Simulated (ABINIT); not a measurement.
# GaAs (F-43m): making up for missing bands

Aim: few bands, with and without a completion of the sum over empty states, for GaAs (F-43m).

Method: PBE and many-body steps on it, plane waves, in ABINIT 10.8.3.

## (1) Starting point

The structure is cubic, space group F-43m (No. 216). The conventional cell has a = 5.654 Å, b = 5.654 Å, c = 5.654 Å, α = 90.00°, β = 90.00°, γ = 90.00°. Ga has 4 As at 2.45 Å nearest. As has 4 Ga at 2.45 Å nearest. Farther neighbours are not listed.

The cell and positions come from the Crystallography Open Database and are kept as given unless a step says otherwise.

## (2) Empty states on the mesh, 4×4×4 mesh, 156 bands

This step: ABINIT 10.8.3; DFT, PBE, plane waves, norm-conserving pseudopotentials.

The sums over transitions need many empty states on a uniform mesh; this step solves for them.

The input, run.abi:

```
acell 3*1.0 Angstrom
rprim 
  0.000000000000 2.826850000000 2.826850000000
  2.826850000000 0.000000000000 2.826850000000
  2.826850000000 2.826850000000 -0.000000000000
ntypat 2
znucl 31 33
natom 2
typat 1 2
xred 
  0.000000000000 0.000000000000 0.000000000000
  0.250000000000 0.250000000000 0.250000000000
pp_dirpath "pseudos"
pseudos "Ga.upf, As.upf"
ecut 38
ngkpt 4 4 4
nshiftk 1
shiftk 0 0 0
kptopt 1
chksymbreak 0
irdden 1
istwfk *1
nband 156
prtvol 0
optdriver 6
gwr_task "HDIAGO"
paral_kgb 0
occopt 1
indata_prefix "in"
outdata_prefix "out"
tmpdata_prefix "tmp"
```

The run is started by

```sh
$ OMP_NUM_THREADS=1 mpirun -n 4 abinit run.abi > log
```

Output:

```text
.Version 10.8.3 of ABINIT. v10.8.2 released Aug 2026.

 Symmetries : space group F-4 3 m (#216); Bravais cF (face-center cubic)
[... echo of the input left out ...]
== DATASET  1 ==================================================================
-   mpi_nproc: 4, omp_nthreads: 1 (-1 if OMP is not activated)

--- !DatasetInfo
iteration_state: {dtset: 1, }
dimensions: {natom: 2, nkpt: 8, mband: 156, nsppol: 1, nspinor: 1, nspden: 1, mpw: 3479, }
cutoff_energies: {ecut:  38.0, pawecutdg:  -1.0, }
[...]
Direct band gap semiconductor
 Fundamental gap:     0.514 (eV)
   VBM:     4.024 (eV) at k: [ 0.0000E+00,  0.0000E+00,  0.0000E+00]
   CBM:     4.538 (eV) at k: [ 0.0000E+00,  0.0000E+00,  0.0000E+00]
 Direct gap:         0.514 (eV) at k: [ 0.0000E+00,  0.0000E+00,  0.0000E+00]

== END DATASET(S) ==============================================================
================================================================================

 -outvars: echo values of variables after computation  --------
           etotal      0.0000000000E+00
            nband         156
             nkpt           8
          spgroup         216
 [... the other variables as echoed above ...]

 Calculation completed.
```

Run time: 46 s. Hardware: 4 MPI ranks of Intel Xeon Platinum 8559C (Emerald Rapids), shared host; peak memory 2.8 GiB.

Numbers from this step:

| Quantity | Value |
| --- | --- |
| gap | 0.5137 eV |
| k of the valence top | 0, 0, 0 |
| k of the conduction bottom | 0, 0, 0 |
| least direct gap | 0.5137 eV |
| k points computed | 8 |
| lowest point of the top converged band, above the valence top | 108.6763 eV |

On this mesh the gap is 0.514 eV.

The density comes from a self-consistent run that is not shown.

## (3) Screening, 4×4×4 mesh, 148 bands, screening to 190.5 eV

The RPA dielectric matrix is built and inverted for each q.

This step: RPA screening on PBE, plane waves, norm-conserving pseudopotentials.

Changes to run.abi since step 2:

```diff
@@ -20,10 +20,11 @@
 chksymbreak 0
-irdden 1
 istwfk *1
-nband 156
-prtvol 0
-optdriver 6
-gwr_task "HDIAGO"
-paral_kgb 0
 occopt 1
+irdwfk 1
+optdriver 3
+nband 148
+ecuteps 7
+inclvkb 2
+awtr 1
+symchi 1
 indata_prefix "in"
```

Output:

```text
.Version 10.8.3 of ABINIT. v10.8.2 released Aug 2026.

 Symmetries : space group F-4 3 m (#216); Bravais cF (face-center cubic)
[... echo of the input left out ...]
== DATASET  1 ==================================================================
-   mpi_nproc: 4, omp_nthreads: 1 (-1 if OMP is not activated)

--- !DatasetInfo
iteration_state: {dtset: 1, }
dimensions: {natom: 2, nkpt: 8, mband: 148, nsppol: 1, nspinor: 1, nspden: 1, mpw: 3479, }
cutoff_energies: {ecut:  38.0, pawecutdg:  -1.0, }
electrons: {nelect:   2.80000000E+01, charge:   0.00000000E+00, occopt:   1.00000000E+00, tsmear:   1.00000000E-02, }

 SCREENING: Calculation of the susceptibility and dielectric matrices

 Based on a program developped by R.W. Godby, V. Olevano, G. Onida, and L. Reining.
 Incorporated in ABINIT by V. Olevano, G.-M. Rignanese, and M. Torrent.
.Using double precision arithmetic ; gwpc =  8

[... cell and pseudopotentials left out ...]
--------------------------------------------------------------------------------

 ==== K-mesh for the wavefunctions ====
 Number of points in the irreducible wedge :     8
[... list of points left out ...]
 Together with 24 symmetry operations and time-reversal symmetry
 yields    64 points in the full Brillouin Zone.

 ==== Q-mesh for the screening function ====
 Number of points in the irreducible wedge :     8
[... list of points left out ...]
 Together with 24 symmetry operations and time-reversal symmetry
 yields    64 points in the full Brillouin Zone.

 setmesh: FFT mesh size selected  =    30x   30x   30
          total number of points  =        27000

 vcoul_init : cutoff-mode = AUXILIARY_FUNCTION
 q-points for optical limit:   1
     1)      0.000010    0.000020    0.000030

- screening: taking advantage of time-reversal symmetry
- Maximum band index for partially occupied states nbvw = 14
- Remaining bands to be divided among processors   nbcw = 134
- Number of bands treated by each node ~33

 Number of electrons calculated from density =   28.0000; Expected =   28.0000
 average of density, n =  0.091838
 r_s =    1.3750
 omega_plasma =   29.2326 [eV]

 calculating chi0 at frequencies [eV] :
  1    0.000000E+00    0.000000E+00
  2    0.000000E+00    2.923258E+01

--------------------------------------------------------------------------------
  q-point number  1        q = ( 0.000000, 0.000000, 0.000000) [r.l.u.]
--------------------------------------------------------------------------------
[... chi0 elements left out ...]
 For q-point:  0.000010 0.000020 0.000030
  dielectric constant = 139.2342
  dielectric constant without local fields = 147.8489

  Average fulfillment of the sum rule on Im[epsilon] for q-point    1 :     71.34  [%]
[... wings left out ...]
  q-point number  2        q = ( 0.250000, 0.000000, 0.000000) [r.l.u.]
--------------------------------------------------------------------------------
[... chi0 elements left out ...]
  Average fulfillment of the sum rule on Im[epsilon] for q-point    2 :     87.92  [%]

 [... 6 further q-points ...]
```

Run time: 47 s. Hardware: 4 MPI ranks; peak memory 1.1 GiB.

This step gave:

```
ε∞ with local fields, on this mesh, along the program's q direction : 139.2
the same without local fields                                       : 147.8
plasma frequency                                                    : 29.23 eV
plane waves in the screening matrix                                 : 283
```

Local fields lower ε∞ by 6 %. The value itself is an artefact of the mesh, where one narrow direct gap carries too much weight.

## (4) 148 bands

The self-energy is evaluated for the states that the input lists, and the levels follow from it, in one-shot runs by the linearised quasiparticle equation.

This step: G0W0 on PBE, plane waves, norm-conserving pseudopotentials.

Changes to run.abi since step 3:

```diff
@@ -23,8 +23,15 @@
 irdwfk 1
-optdriver 3
+optdriver 4
 nband 148
+gwcalctyp 0
+ecutsigx 38
+symsigma 1
+nkptgw 1
+kptgw 
+  0.0000000000 0.0000000000 0.0000000000
+bdgw 
+  12 18
 ecuteps 7
-inclvkb 2
-awtr 1
-symchi 1
+irdscr 1
+ppmodel 1
 indata_prefix "in"
```

Output:

```text
.Version 10.8.3 of ABINIT. v10.8.2 released Aug 2026.

 Symmetries : space group F-4 3 m (#216); Bravais cF (face-center cubic)
[... echo of the input left out ...]
== DATASET  1 ==================================================================
-   mpi_nproc: 4, omp_nthreads: 1 (-1 if OMP is not activated)

--- !DatasetInfo
iteration_state: {dtset: 1, }
dimensions: {natom: 2, nkpt: 8, mband: 148, nsppol: 1, nspinor: 1, nspden: 1, mpw: 3479, }
cutoff_energies: {ecut:  38.0, pawecutdg:  -1.0, }
electrons: {nelect:   2.80000000E+01, charge:   0.00000000E+00, occopt:   1.00000000E+00, tsmear:   1.00000000E-02, }

 SIGMA: Calculation of the GW corrections

 Based on a program developped by R.W. Godby, V. Olevano, G. Onida, and L. Reining.
 Incorporated in ABINIT by V. Olevano, G.-M. Rignanese, and M. Torrent.
.Using double precision arithmetic ; gwpc =  8

[... cell and pseudopotentials left out ...]
--------------------------------------------------------------------------------

 ==== K-mesh for the wavefunctions ====
 Number of points in the irreducible wedge :     8
[... list of points left out ...]
 Together with 24 symmetry operations and time-reversal symmetry
 yields    64 points in the full Brillouin Zone.

 ==== Q-mesh for screening function ====
 Number of points in the irreducible wedge :     8
[... list of points left out ...]
 Together with 24 symmetry operations and time-reversal symmetry
 yields    64 points in the full Brillouin Zone.

 vcoul_init : cutoff-mode = AUXILIARY_FUNCTION
 q-points for optical limit:   1
     1)      0.000010    0.000020    0.000030
 setmesh: FFT mesh size selected  =    45x   45x   45
          total number of points  =        91125

 Number of electrons calculated from density =   28.0000; Expected =   28.0000
 average of density, n =  0.091838
 r_s =    1.3750
 omega_plasma =   29.2326 [eV]

 === KS Band Gaps ===
  >>>> For spin  1
   Minimum direct gap =   0.5137 [eV], located at k-point      :   0.0000  0.0000  0.0000
   Fundamental gap    =   0.5137 [eV], Top of valence bands at :   0.0000  0.0000  0.0000
                                       Bottom of conduction at :   0.0000  0.0000  0.0000
 SIGMA fundamental parameters:
 PLASMON POLE MODEL  1
 number of plane-waves for SigmaX                 3479
 number of plane-waves for SigmaC and W            283
 number of plane-waves for wavefunctions          3479
 number of bands                                   148
 number of independent spin polarizations            1
 number of spinorial components                      1
 number of k-points in IBZ                           8
 number of q-points in IBZ                           8
 number of symmetry operations                      24
 number of k-points in BZ                           64
 number of q-points in BZ                           64
 number of frequencies for dSigma/dE                 9
 frequency step for dSigma/dE [eV]                0.25
 number of omega for Sigma on real axis              0
 max omega for Sigma on real axis  [eV]           0.00
 zcut for avoiding poles [eV]                     0.10

 EPSILON^-1 parameters (SCR file):
 dimension of the eps^-1 matrix on file            283
 dimension of the eps^-1 matrix used               283
 number of plane-waves for wavefunctions          3479
 number of bands                                   148
 number of q-points in IBZ                           8
 number of frequencies                               2
 number of real frequencies                          1
 number of imag frequencies                          1

 matrix elements of self-energy operator (all in [eV])

 Perturbative Calculation

--- !SelfEnergy_ee
iteration_state: {dtset: 1, }
kpoint     : [   0.000,    0.000,    0.000, ]
spin       : 1
KS_gap     :    0.514
QP_gap     :    1.096
Delta_QP_KS:    0.582
data: !SigmaeeData |
     Band     E0 <VxcDFT>   SigX SigC(E0)      Z dSigC/dE  Sig(E)    E-E0       E
       12   4.024 -13.358 -15.769   1.311   0.796  -0.257 -14.233  -0.875   3.149
       13   4.024 -13.358 -15.769   1.311   0.796  -0.257 -14.233  -0.875   3.149
       14   4.024 -13.358 -15.769   1.311   0.796  -0.257 -14.233  -0.875   3.149
       15   4.538 -13.901 -10.298  -3.971   0.796  -0.256 -14.194  -0.293   4.245
       16   7.763 -10.841  -6.854  -4.219   0.798  -0.253 -11.026  -0.185   7.577
       17   7.763 -10.841  -6.854  -4.219   0.798  -0.253 -11.026  -0.185   7.577
       18   7.763 -10.841  -6.854  -4.219   0.798  -0.253 -11.026  -0.185   7.577

== END DATASET(S) ==============================================================
================================================================================

 -outvars: echo values of variables after computation  --------
           etotal      0.0000000000E+00
            nband         148
             nkpt           8
          spgroup         216
 [... the other variables as echoed above ...]

 Calculation completed.
```

The job ended after 11 s (4 MPI ranks; peak memory 1 GiB).

This step gave:

| Property | Result |
| --- | --- |
| G0W0 gap on the points computed | 1.096 eV |
| starting gap on the mesh | 0.5137 eV |
| k of the valence top | 0, 0, 0 |
| k of the conduction bottom | 0, 0, 0 |
| Z at the valence top | 0.796 |
| Z at the conduction bottom | 0.796 |
| least direct G0W0 gap on the computed points | 1.096 eV |

The gap on the mesh goes from 0.51 eV to 1.10 eV, a correction of +0.58 eV.

## (5) Screening, 4×4×4 mesh, 26 bands, screening to 190.5 eV

This step: RPA screening on PBE, plane waves, norm-conserving pseudopotentials.

Changes to run.abi since step 4:

```diff
@@ -23,15 +23,8 @@
 irdwfk 1
-optdriver 4
-nband 148
-gwcalctyp 0
-ecutsigx 38
-symsigma 1
-nkptgw 1
-kptgw 
-  0.0000000000 0.0000000000 0.0000000000
-bdgw 
-  12 18
+optdriver 3
+nband 26
 ecuteps 7
-irdscr 1
-ppmodel 1
+inclvkb 2
+awtr 1
+symchi 1
 indata_prefix "in"
```

Output:

```text
.Version 10.8.3 of ABINIT. v10.8.2 released Aug 2026.

 Symmetries : space group F-4 3 m (#216); Bravais cF (face-center cubic)
[... echo of the input left out ...]
== DATASET  1 ==================================================================
-   mpi_nproc: 4, omp_nthreads: 1 (-1 if OMP is not activated)

--- !DatasetInfo
iteration_state: {dtset: 1, }
dimensions: {natom: 2, nkpt: 8, mband: 26, nsppol: 1, nspinor: 1, nspden: 1, mpw: 3479, }
cutoff_energies: {ecut:  38.0, pawecutdg:  -1.0, }
electrons: {nelect:   2.80000000E+01, charge:   0.00000000E+00, occopt:   1.00000000E+00, tsmear:   1.00000000E-02, }

 SCREENING: Calculation of the susceptibility and dielectric matrices

 Based on a program developped by R.W. Godby, V. Olevano, G. Onida, and L. Reining.
 Incorporated in ABINIT by V. Olevano, G.-M. Rignanese, and M. Torrent.
.Using double precision arithmetic ; gwpc =  8

[... cell and pseudopotentials left out ...]
--------------------------------------------------------------------------------

 ==== K-mesh for the wavefunctions ====
 Number of points in the irreducible wedge :     8
[... list of points left out ...]
 Together with 24 symmetry operations and time-reversal symmetry
 yields    64 points in the full Brillouin Zone.

 ==== Q-mesh for the screening function ====
 Number of points in the irreducible wedge :     8
[... list of points left out ...]
 Together with 24 symmetry operations and time-reversal symmetry
 yields    64 points in the full Brillouin Zone.

 setmesh: FFT mesh size selected  =    30x   30x   30
          total number of points  =        27000

 vcoul_init : cutoff-mode = AUXILIARY_FUNCTION
 q-points for optical limit:   1
     1)      0.000010    0.000020    0.000030

- screening: taking advantage of time-reversal symmetry
- Maximum band index for partially occupied states nbvw = 14
- Remaining bands to be divided among processors   nbcw = 12
- Number of bands treated by each node ~3

 Number of electrons calculated from density =   28.0000; Expected =   28.0000
 average of density, n =  0.091838
 r_s =    1.3750
 omega_plasma =   29.2326 [eV]

 calculating chi0 at frequencies [eV] :
  1    0.000000E+00    0.000000E+00
  2    0.000000E+00    2.923258E+01

--------------------------------------------------------------------------------
  q-point number  1        q = ( 0.000000, 0.000000, 0.000000) [r.l.u.]
--------------------------------------------------------------------------------
[... chi0 elements left out ...]
 For q-point:  0.000010 0.000020 0.000030
  dielectric constant = 136.8700
  dielectric constant without local fields = 147.7556

  Average fulfillment of the sum rule on Im[epsilon] for q-point    1 :     14.22  [%]
[... wings left out ...]
  q-point number  2        q = ( 0.250000, 0.000000, 0.000000) [r.l.u.]
--------------------------------------------------------------------------------
[... chi0 elements left out ...]
  Average fulfillment of the sum rule on Im[epsilon] for q-point    2 :     29.58  [%]

 [... 6 further q-points ...]
```

Wall time 6.1 s (4 MPI ranks); peak memory 0.62 GiB; 24 s of CPU time.

Numbers from this step:

* ε∞ with local fields, on this mesh, along the program's q direction: 136.9
* the same without local fields: 147.8
* plasma frequency: 29.23 eV
* plane waves in the screening matrix: 283

(Continued in part 2 of 2.)

[Paths, hosts, dates, memory and timing lines, banners, echoed tables and standing remarks are left out of the program output.]

[Logs are printed without paths, hosts, clocks, repeated set-up lines and the standing remarks that a program may print on its own settings, such as how far it seeks lower states.]

[Runs of the session that timed out or met a known fault of the program may be left out.]

[Hosts, paths, dates, database ids (printed as entryN), source tags and the programs' standing remarks are cut or masked in the printed files.]

[G0W0 gaps are taken among the corrected bands and points alone; a level outside them can change the order at an edge.]

[Where the unnamed code stands beside ABINIT at settings called matched, ABINIT's density can come from a denser mesh and the files from another edition; pairs whose starting gaps differed by over 0.03 eV were left out, so agreement reads better than it is.]
